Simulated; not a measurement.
# SiC (F-43m): V_C, q = −1, part 2 of 2

Wanted: the geometry of V_C at charge −1 in SiC (F-43m), and the states that it brings. We take a cell of 64 host atoms with 1 C taken out.

Plane-wave PAW DFT, r2SCAN; relaxation and single points of a defect supercell at fixed charge in a uniform background.

So far: Set-up; Relaxation, r2SCAN.

## (3) Levels and charges at this geometry

Level of this step: plane-wave PAW DFT, r2SCAN; single point of a charged defect supercell on the structure relaxed with r2SCAN; PAW set soft_1.

The relaxed structure is kept and the sampling changed to a 2×2×2 shifted mesh. This run also reports how far each state near the gap is spread, and the spin density at the nuclei.

The sampling is now a 2×2×2 shifted mesh.

Input file qm1_M3.point/input.yaml:

```yaml
crystal:
  checkpoint: "../qm1_M3.relax.run"
  host: checkpoint
total_charge: -1
basis:
  ecutwfc: 500
  xc_grid: 2
hamiltonian:
  xc: r2scan
  pseudopotentials: { kind: paw, paw: { folder: soft_1 } }
kpoints:
  mp_grid: { grid: [2, 2, 2], shift: [0.5, 0.5, 0.5] }
magnetization:
  spin_polarized: true
  initial_magnetization: 3
  spin_locking: { lock_magnetization: hard }
scf:
  occupations: { method: fermi_dirac, width: 0.01 }
  max_iter: 80
output:
  forces: true
  eigenvalues: true
  charged_corrections:
    epsilon: 7.06
    static_epsilon: 10.43
    defect_position: [0.375, 0.375, 0.375]
  eigenstates: { localisation: true }
  populations: true
  efg: {}
  band_densities: [{ bands: [v1, v1] }, { bands: [c1, c1] }]
  write_density: true
  write_potential: true
  volumetric_format: npy
checkpoint:
  read: "../qm1_M3.relax.run"
  write: "../qm1_M3.point.run"
  compress: false
  write_wavefunctions: false
  write_every: 100000
```

The run is started by

```sh
dft run input.yaml --threads 8 --pin off --max-ram 15073MiB --backend cpu --events-out ev --progress --plain --runs-dir out
```

Numbers of over 12 decimals in the logs are rounded to 6 here.

The program printed:

```text
[...]
crystal.checkpoint: the structure is that of <dir>, a `relax` run, at its step 8: its result, under r2scan at a charge of -1 e; 63 atoms read, 0 with a starting moment; crystal.structure_sha256 for this input is
[...]
Crystal: 63 atoms, lattice volume = 661.501 Å³
Basis set: ecut = 500 eV, 16831 PW (Γ), exchange–correlation on 128×128×128 points (8 copies of the dense FFT grid, shifted against one another)
Bands: 191, of which v1, the nominal top of the filled ones, is band 127 counted from 1 (126 counted from 0)
Symmetry: 1 space group operations
[...]
k-points: 4 of 8 (time reversal used)
[...]
Stability of the state it starts from, as read at its close in the collinear treatment: not read, because the mixer in use, unlike msr1, does not test its closes by its own steps (another_mixer); its run was given moments
Starting moments: Σ|m| = 3 μB on 63 of 63 sites; this step starts from the density that it was given
[...]
SCF iter  10: F=-28254.459869 eV  HF=-28254.459869 eV  |F-HF|=3.42e-9  |Δ(HF+E_count)|=   2.53e-8  Δρ=9.10e-7 (↑9.08e-7 ↓9.10e-7)  dr2=1.72e-8  dr2_τ=8.27e-11  dr2_m=5.25e-10  M=3.000 μB ∫|m|=3.130 μB  ethr=2.71e-11  ⟨swp⟩=8.0  Hψ=8261  notcnv=0
SCF 1 converged in 10 iterations: F = -28254.459869 eV  dr2 = 1.72e-8
[...]
this state was not tested for a lower state beside it, because the mixer in use, unlike msr1, does not test its closes by its own steps (another_mixer; see scf.mixing.algorithm and scf.lower_state_search)
SCF converged after 10 iterations
Magnetization: 3.0000 μB (128.0000 up, 125.0000 down)
Absolute magnetization: 3.1355 μB (∫|ρ↑−ρ↓|, with the PAW one-centre terms)
[...]
Per-site moments (μB) at R_I (Å): [(0.000241403, 0.777512), (0.000917513, 0.775878), (0.000917204, 0.775954), [... 60 left out ...]
Free energy (F): -28254.459869 eV
[...]
Internal energy: -28254.459869 eV  (E = F + TS)
E sigma→0 (E₀):  -28254.459869 eV
Fermi energy:    11.345749 (↑ 11.446715, ↓ 10.300914) eV
[...]
--- Forces (eV/Å), atoms counted from 1 ---
  atom   1  Si    -0.02907346    -0.03751186     0.03262346
  atom   2  Si    -0.05875235    -0.03280307     0.03196746
  [... 2 atoms left out ...]
  atom   5  C      0.00028666     0.00651258     0.00274240
  atom   6  C      0.00137216    -0.00492304    -0.00583480
  atom   7  C      0.00375359    -0.00405336     0.00303002
  [... 3 atoms left out ...]
  atom  11  Si    -0.01916580    -0.11979137     0.01176403
  [... 6 atoms left out ...]
  atom  18  Si    -0.02671304    -0.00955971     0.12116542
  [... 11 atoms left out ...]
  atom  30  C      0.03481880     0.05680282    -0.06063414
  [... 2 atoms left out ...]
  atom  33  Si    -0.12507440    -0.01512488     0.02447866
  [... 11 atoms left out ...]
  atom  45  C      0.06462776     0.05802774    -0.03390706
  [... 6 atoms left out ...]
  atom  52  C      0.06503535     0.03120788    -0.06284237
  [... 3 atoms left out ...]
  atom  56  Si     0.06067625     0.07251766    -0.06711174
  [... 7 atoms left out ...]
  max |Σ_I F_I| component: 7.77e-3 eV/Å
--- PAW observables at the nuclei: V_zz in 10²¹ V/m², potentials from the cell's mean, atoms counted from 1 ---
  [... 8 lines on atoms farther from the defect left out ...]
  atom   5  C  V_zz =    +0.345959   η = 0.1837   by run symmetry: allowed
            electrostatic potential = -418.378225 V   contact ρ = 865.622695 e/Å³   contact ρ_s (e/Å³): all electrons +0.269338, valence +0.298291
  atom   6  C  V_zz =    +0.346328   η = 0.1863   by run symmetry: allowed
[...]
atom   7  C  V_zz =    +0.346151   η = 0.1879   by run symmetry: allowed
[...]
atom  11  Si V_zz =    +0.375596   η = 0.7252   by run symmetry: allowed
[...]
atom  18  Si V_zz =    +0.372306   η = 0.7452   by run symmetry: allowed
[...]
atom  30  C  V_zz =    +0.372026   η = 0.3459   by run symmetry: allowed
[...]
atom  33  Si V_zz =    +0.374613   η = 0.7543   by run symmetry: allowed
[...]
atom  45  C  V_zz =    +0.371131   η = 0.3432   by run symmetry: allowed
[...]
atom  52  C  V_zz =    +0.369923   η = 0.3417   by run symmetry: allowed
[...]
atom  56  Si V_zz =    -0.011772   η = 0.9287   by run symmetry: allowed
[...]
--- Charged-cell corrections in eV (Makov–Payne, q = -1.000 e, ε = 7.060 of the electrons, 10.430 with the ions) ---
[...]
E_corr1          = +0.332082  (monopole, q²α_M/2εL)
  F Makov-Payne    = n/a  (the rows are of the electrons' constant alone; dft place-levels tells what screens the charge)
[...]
--- Band table (eV; the first three rows and the last of 8) ---
[...]
[... further k-points left out ...]
--- Löwdin populations: 63 sites ---
  site symbol       q [e]    m [muB]
     0     Si      2.9600     0.0017
     1     Si      2.9567    -0.0003
  [... 2 atoms left out ...]
     4      C      4.9590     0.0491
     5      C      4.9590     0.0492
     6      C      4.9589     0.0492
  [... 3 atoms left out ...]
    10     Si      3.3376     0.4736
  [... 6 atoms left out ...]
    17     Si      3.3378     0.4733
  [... 11 atoms left out ...]
    29      C      4.9599     0.0549
  [... 2 atoms left out ...]
    32     Si      3.3378     0.4730
  [... 11 atoms left out ...]
    44      C      4.9600     0.0549
  [... 6 atoms left out ...]
    51      C      4.9600     0.0548
  [... 3 atoms left out ...]
    55     Si      3.3552     0.4588
  [... 7 atoms left out ...]
  spilling = 0.010538 (of n_electrons = 253.000000)
--- Band densities, each state counted as filled ---
  window                                       electrons  max residual (eV)  cut levels
  bands: [v1, v1]                    1.000000 + 1.000000             3.5e-4           1
  bands: [c1, c1]                    1.000000 + 1.000000             3.5e-4           1
```

The job ended after 2.6 min (8 threads of Arm Neoverse N1, shared host; peak memory 5.7 GiB).

Under r2SCAN at a 2×2×2 shifted mesh the largest force component on this structure is 0.13 eV/Å, so it isn't at rest in these settings.

From eigenstates.tsv, first k-point; energies on the run's zero. The participation number counts the atoms that a state is spread over, of 63; bands count from 0.

```tsv
spin	band	energy (eV)	occupation	participation	largest share on	share
down	119	8.416	1.00	31.4	Si56	0.06
down	120	8.490	1.00	34.6	C63	0.08
down	121	8.491	1.00	34.7	C63	0.08
down	122	8.638	1.00	43.4	C13	0.03
down	123	8.949	1.00	42.0	C15	0.04
down	124	8.950	1.00	42.0	C39	0.04
down	125	11.684	0.00	20.6	Si56	0.17
down	126	11.848	0.00	51.8	Si11	0.06
down	127	11.848	0.00	51.8	Si18	0.05
down	128	12.322	0.00	44.0	Si56	0.08
down	129	12.343	0.00	14.6	Si11	0.20
up	122	8.602	1.00	43.6	C13	0.03
up	123	8.899	1.00	41.0	C15	0.05
up	124	8.899	1.00	41.0	C39	0.05
up	125	10.633	1.00	10.2	Si56	0.25
up	126	10.939	1.00	11.1	Si11	0.23
up	127	10.942	1.00	11.1	Si33	0.21
up	128	11.846	0.00	55.8	Si11	0.04
up	129	11.847	0.00	55.8	Si18	0.04
up	130	12.115	0.00	59.0	Si1	0.03
up	131	13.214	0.00	57.0	Si18	0.03
up	132	13.214	0.00	57.0	Si11	0.03
```

Under r2SCAN at the first k-point of a 2×2×2 shifted mesh, the highest filled state is spin up, spread over 11 of 63 atoms, and the lowest empty one, 0.74 eV above it, is spin down, spread over 21 of 63 atoms.

Löwdin populations of the atoms near the centre, and their excess over far atoms of the same element, which can also hold differences between inequivalent host sites (the log counts sites from 0):

```tsv
atom	distance from the centre (Å)	electrons	excess
Si56	1.76	3.355	0.394
Si18	1.81	3.338	0.377
Si11	1.82	3.338	0.377
Si33	1.82	3.338	0.377
C6	3.07	4.959	-0.020
C30	3.07	4.960	-0.020
C52	3.07	4.960	-0.019
C5	3.08	4.959	-0.020
```

The largest moments in the atoms' spheres: Si56 0.11, Si11 0.11, Si18 0.11, Si33 0.11, C30 0.04, C45 0.04 μB.

Contact couplings A = (2/3) μ0 ge μB gN μN ρs / (2S h), for each element's most abundant magnetic isotope:

```tsv
atom	isotope	distance from the centre (Å)	contact spin density (e/Å³)	A (MHz)
Si56	29Si	1.76	4.10	-179.9
Si18	29Si	1.81	3.91	-171.5
Si11	29Si	1.82	3.91	-171.5
Si33	29Si	1.82	3.90	-171.4
C45	13C	3.08	0.314	17.4
C30	13C	3.07	0.314	17.4
C52	13C	3.07	0.314	17.4
C7	13C	3.08	0.270	15.0
C37	13C	3.09	0.270	15.0
C36	13C	3.10	0.270	15.0
```

Spin density in the ac plane at fractional y = 0.375, through the centre, with atoms of C within 0.45 Å of it.

Ten even steps from '_' (-0.018 e/Å³) to '@' (0.097 e/Å³), each cell a mean:
```
::::::........................::::::......::....
......................................::::--::..
......................................::------::
......................................::----::..
..::............................::::....::::::..
::::::........................::::::::..........
::--::........................::----::::......::
::----::::................::..::----::::......::
::::----==::....::::::....--==--::::::........::
....::++++....--======::..--**==................
....::--::..--**##%%##==::..----::..............
..........::**@@@@@@@@%%==::....................
........--++%%@@####%%@@%%==::..................
......::==##@@**--::==%%@@##==::................
......--++%%%%++..__::##@@%%==::................
......::++%%%%++::..--##@@##==::................
......::--**@@%%++==**@@@@**--..................
........::==##@@%%%%@@@@**--....................
....::::....==**%%%%##++::....::................
....::++==..::--++++==--..::++==::..............
..::::==++::..::::--::....--**--::..............
::----::::::..............::::----::::........::
------::......................::----::::......::
::--::........................::::::::........::
```
Columns run along a (8.7 Å), rows up along c (8.7 Å). Atoms in or near the plane, at fractional coordinates: C at (0.13, 0.13), C at (0.12, 0.63), C at (0.38, 0.88), C at (0.63, 0.12), C at (0.88, 0.38), C at (0.63, 0.62), C at (0.88, 0.88).

Valence density in the ac plane at fractional y = 0.375, through the centre, with atoms of C within 0.45 Å of it. It is the smooth field of the valence electrons, not physical close to the nuclei.

Values in e/Å³, 13 rows by 16 columns, each cell a mean:
```
0.2 0.2 0.1 0.2 0.4 0.9 1.0 0.6 0.2 0.2 0.2 0.2 0.4 0.9 1.0 0.6
0.3 0.1 0.1 0.2 0.6 1.5 1.6 0.9 0.3 0.1 0.1 0.2 0.6 1.5 1.6 0.9
0.2 0.2 0.2 0.2 0.4 0.8 1.0 0.6 0.2 0.2 0.2 0.2 0.4 0.8 1.0 0.6
0.4 0.7 0.7 0.5 0.2 0.2 0.2 0.2 0.4 0.7 0.7 0.5 0.3 0.2 0.2 0.2
0.6 1.5 1.6 0.9 0.2 0.1 0.1 0.2 0.6 1.4 1.6 0.9 0.3 0.1 0.1 0.2
0.5 1.1 1.2 0.7 0.3 0.2 0.2 0.2 0.5 1.1 1.2 0.7 0.2 0.1 0.1 0.2
0.3 0.3 0.3 0.3 0.3 0.2 0.2 0.3 0.3 0.3 0.3 0.3 0.3 0.5 0.5 0.4
0.2 0.1 0.1 0.2 0.2 0.2 0.2 0.2 0.2 0.1 0.1 0.2 0.5 1.3 1.5 0.8
0.2 0.1 0.1 0.2 0.2 0.2 0.2 0.2 0.2 0.1 0.1 0.2 0.5 1.3 1.4 0.8
0.3 0.3 0.3 0.3 0.3 0.2 0.2 0.3 0.3 0.3 0.3 0.3 0.3 0.4 0.5 0.3
0.5 1.1 1.3 0.7 0.3 0.1 0.1 0.2 0.5 1.1 1.3 0.7 0.2 0.1 0.1 0.2
0.6 1.4 1.6 0.9 0.3 0.1 0.1 0.2 0.6 1.4 1.6 0.9 0.3 0.1 0.1 0.2
0.4 0.6 0.7 0.4 0.2 0.2 0.2 0.2 0.3 0.6 0.7 0.5 0.3 0.2 0.2 0.2
```
Columns run along a (8.7 Å), rows up along c (8.7 Å). Atoms in or near the plane, at fractional coordinates: C at (0.13, 0.13), C at (0.12, 0.63), C at (0.38, 0.88), C at (0.63, 0.12), C at (0.88, 0.38), C at (0.63, 0.62), C at (0.88, 0.88).

Electrostatic potential energy in the ac plane at fractional y = 0.375, through the centre, with atoms of C within 0.45 Å of it. With pseudopotentials it is smooth inside the atoms' cores, unlike the true potential.

Ten even steps from '0' (-43 eV) to '9' (11 eV), each cell a mean:
```
999999998899999999998899
999999984259999999984259
999999960028999999960028
999999972048999999972048
999999987689999999987689
999999899999999999899999
998899999999998899999999
984269999999984269999999
960028999999960028999999
972048999999972048999999
987689999999987689999999
899999899998899999999999
999999999998899999998899
999999999999999999984269
999999999999999999960028
999999999999999999972048
999999999999999999987689
999999899999899999899999
998899999999998899999999
984259999999984369999999
960028999999960028999999
972048999999972038999999
987689999999987689999999
899999999999899999999999
```
Columns run along a (8.7 Å; values clipped at the 3rd and 97th percentile), rows up along c (8.7 Å). Atoms in or near the plane, at fractional coordinates: C at (0.13, 0.13), C at (0.12, 0.63), C at (0.38, 0.88), C at (0.63, 0.12), C at (0.88, 0.38), C at (0.63, 0.62), C at (0.88, 0.88).

From the caveats of place-levels on the r2SCAN run of this state at a 2×2×2 shifted mesh, each cut to its opening words:

- charge −1 (3 μB): it parts from the run at its places by a charge that spreads by about 1.6 Å along one vector (1.5 Å or more is wide), by its potential at epsilon 7.06, taken [...]
- charge −1 (3 μB): flagged: stability check not made

## (4) Outcome

```
charge                                                                 : −1
total moment                                                           : 3.00 μB, locked in the input
energy over the lowest state of this charge, uncorrected               : 0.02 eV
energy gained in the first finished relaxation of this state as set up : 2.27 eV, from the randomly displaced start
largest displacement from the ideal sites                              : 0.12 Å
atoms nearest to the centre                                            : Si 1.76, Si 1.81, Si 1.82, Si 1.82, C 3.07, C 3.07, C 3.07, C 3.08, C 3.08, C 3.08, C 3.08, C 3.09, C 3.09, C 3.09 Å
highest filled state at the first k-point                              : spin up, spread over 11 of 63 atoms
lowest empty state at the first k-point                                : 0.74 eV above it, spin down, spread over 21 of 63 atoms
```

At charge −1 the cell relaxes by 2.27 eV from its start (a figure that depends in part on that start) in its first finished relaxation; after the last one (r2SCAN) atoms stand up to 0.12 Å from the ideal sites; at the first k-point the highest filled state is spread over 11 of 63 atoms and the lowest empty one lies 0.74 eV above it. place-levels (r2SCAN) holds charge −1 at 1 μB (lowest) and 3 μB (0.02 eV over the lowest), and puts (0/−1) at 2.04 eV (with band filling) and (−1/−2) at 2.28 eV (with band filling) above the valence top, with a gap of 1.69 eV. Another run of this charge, with another spin or start, lies 0.02 eV lower under r2SCAN at a 2×2×2 shifted mesh, a margin that sampling or further relaxation can turn. The energy fell by 2.265 eV from the randomly displaced start; against the sites as typed, Si56 ends farthest off, by 0.12 Å, once the mean shift is taken out. Keep in mind: the images are only 8.7 Å apart; r2SCAN makes the gap too small and tends to spread out bound carriers; force components of up to 0.13 eV/Å remain in a run at the final settings.

[Logs are printed without paths, hosts, clocks, repeated set-up lines and the standing remarks that a program may print on its own settings, such as how far it seeks lower states.]

[Hosts, paths, dates, database ids (printed as entryN), source tags and the programs' standing remarks are cut or masked in the printed files.]

[A defect's name tells the site on which it was built; relaxed atoms can leave that site.]

[For some hosts the program warned that the k-mesh of the response run may be too coarse for force constants and the static dielectric constant; such warnings are not shown here.]
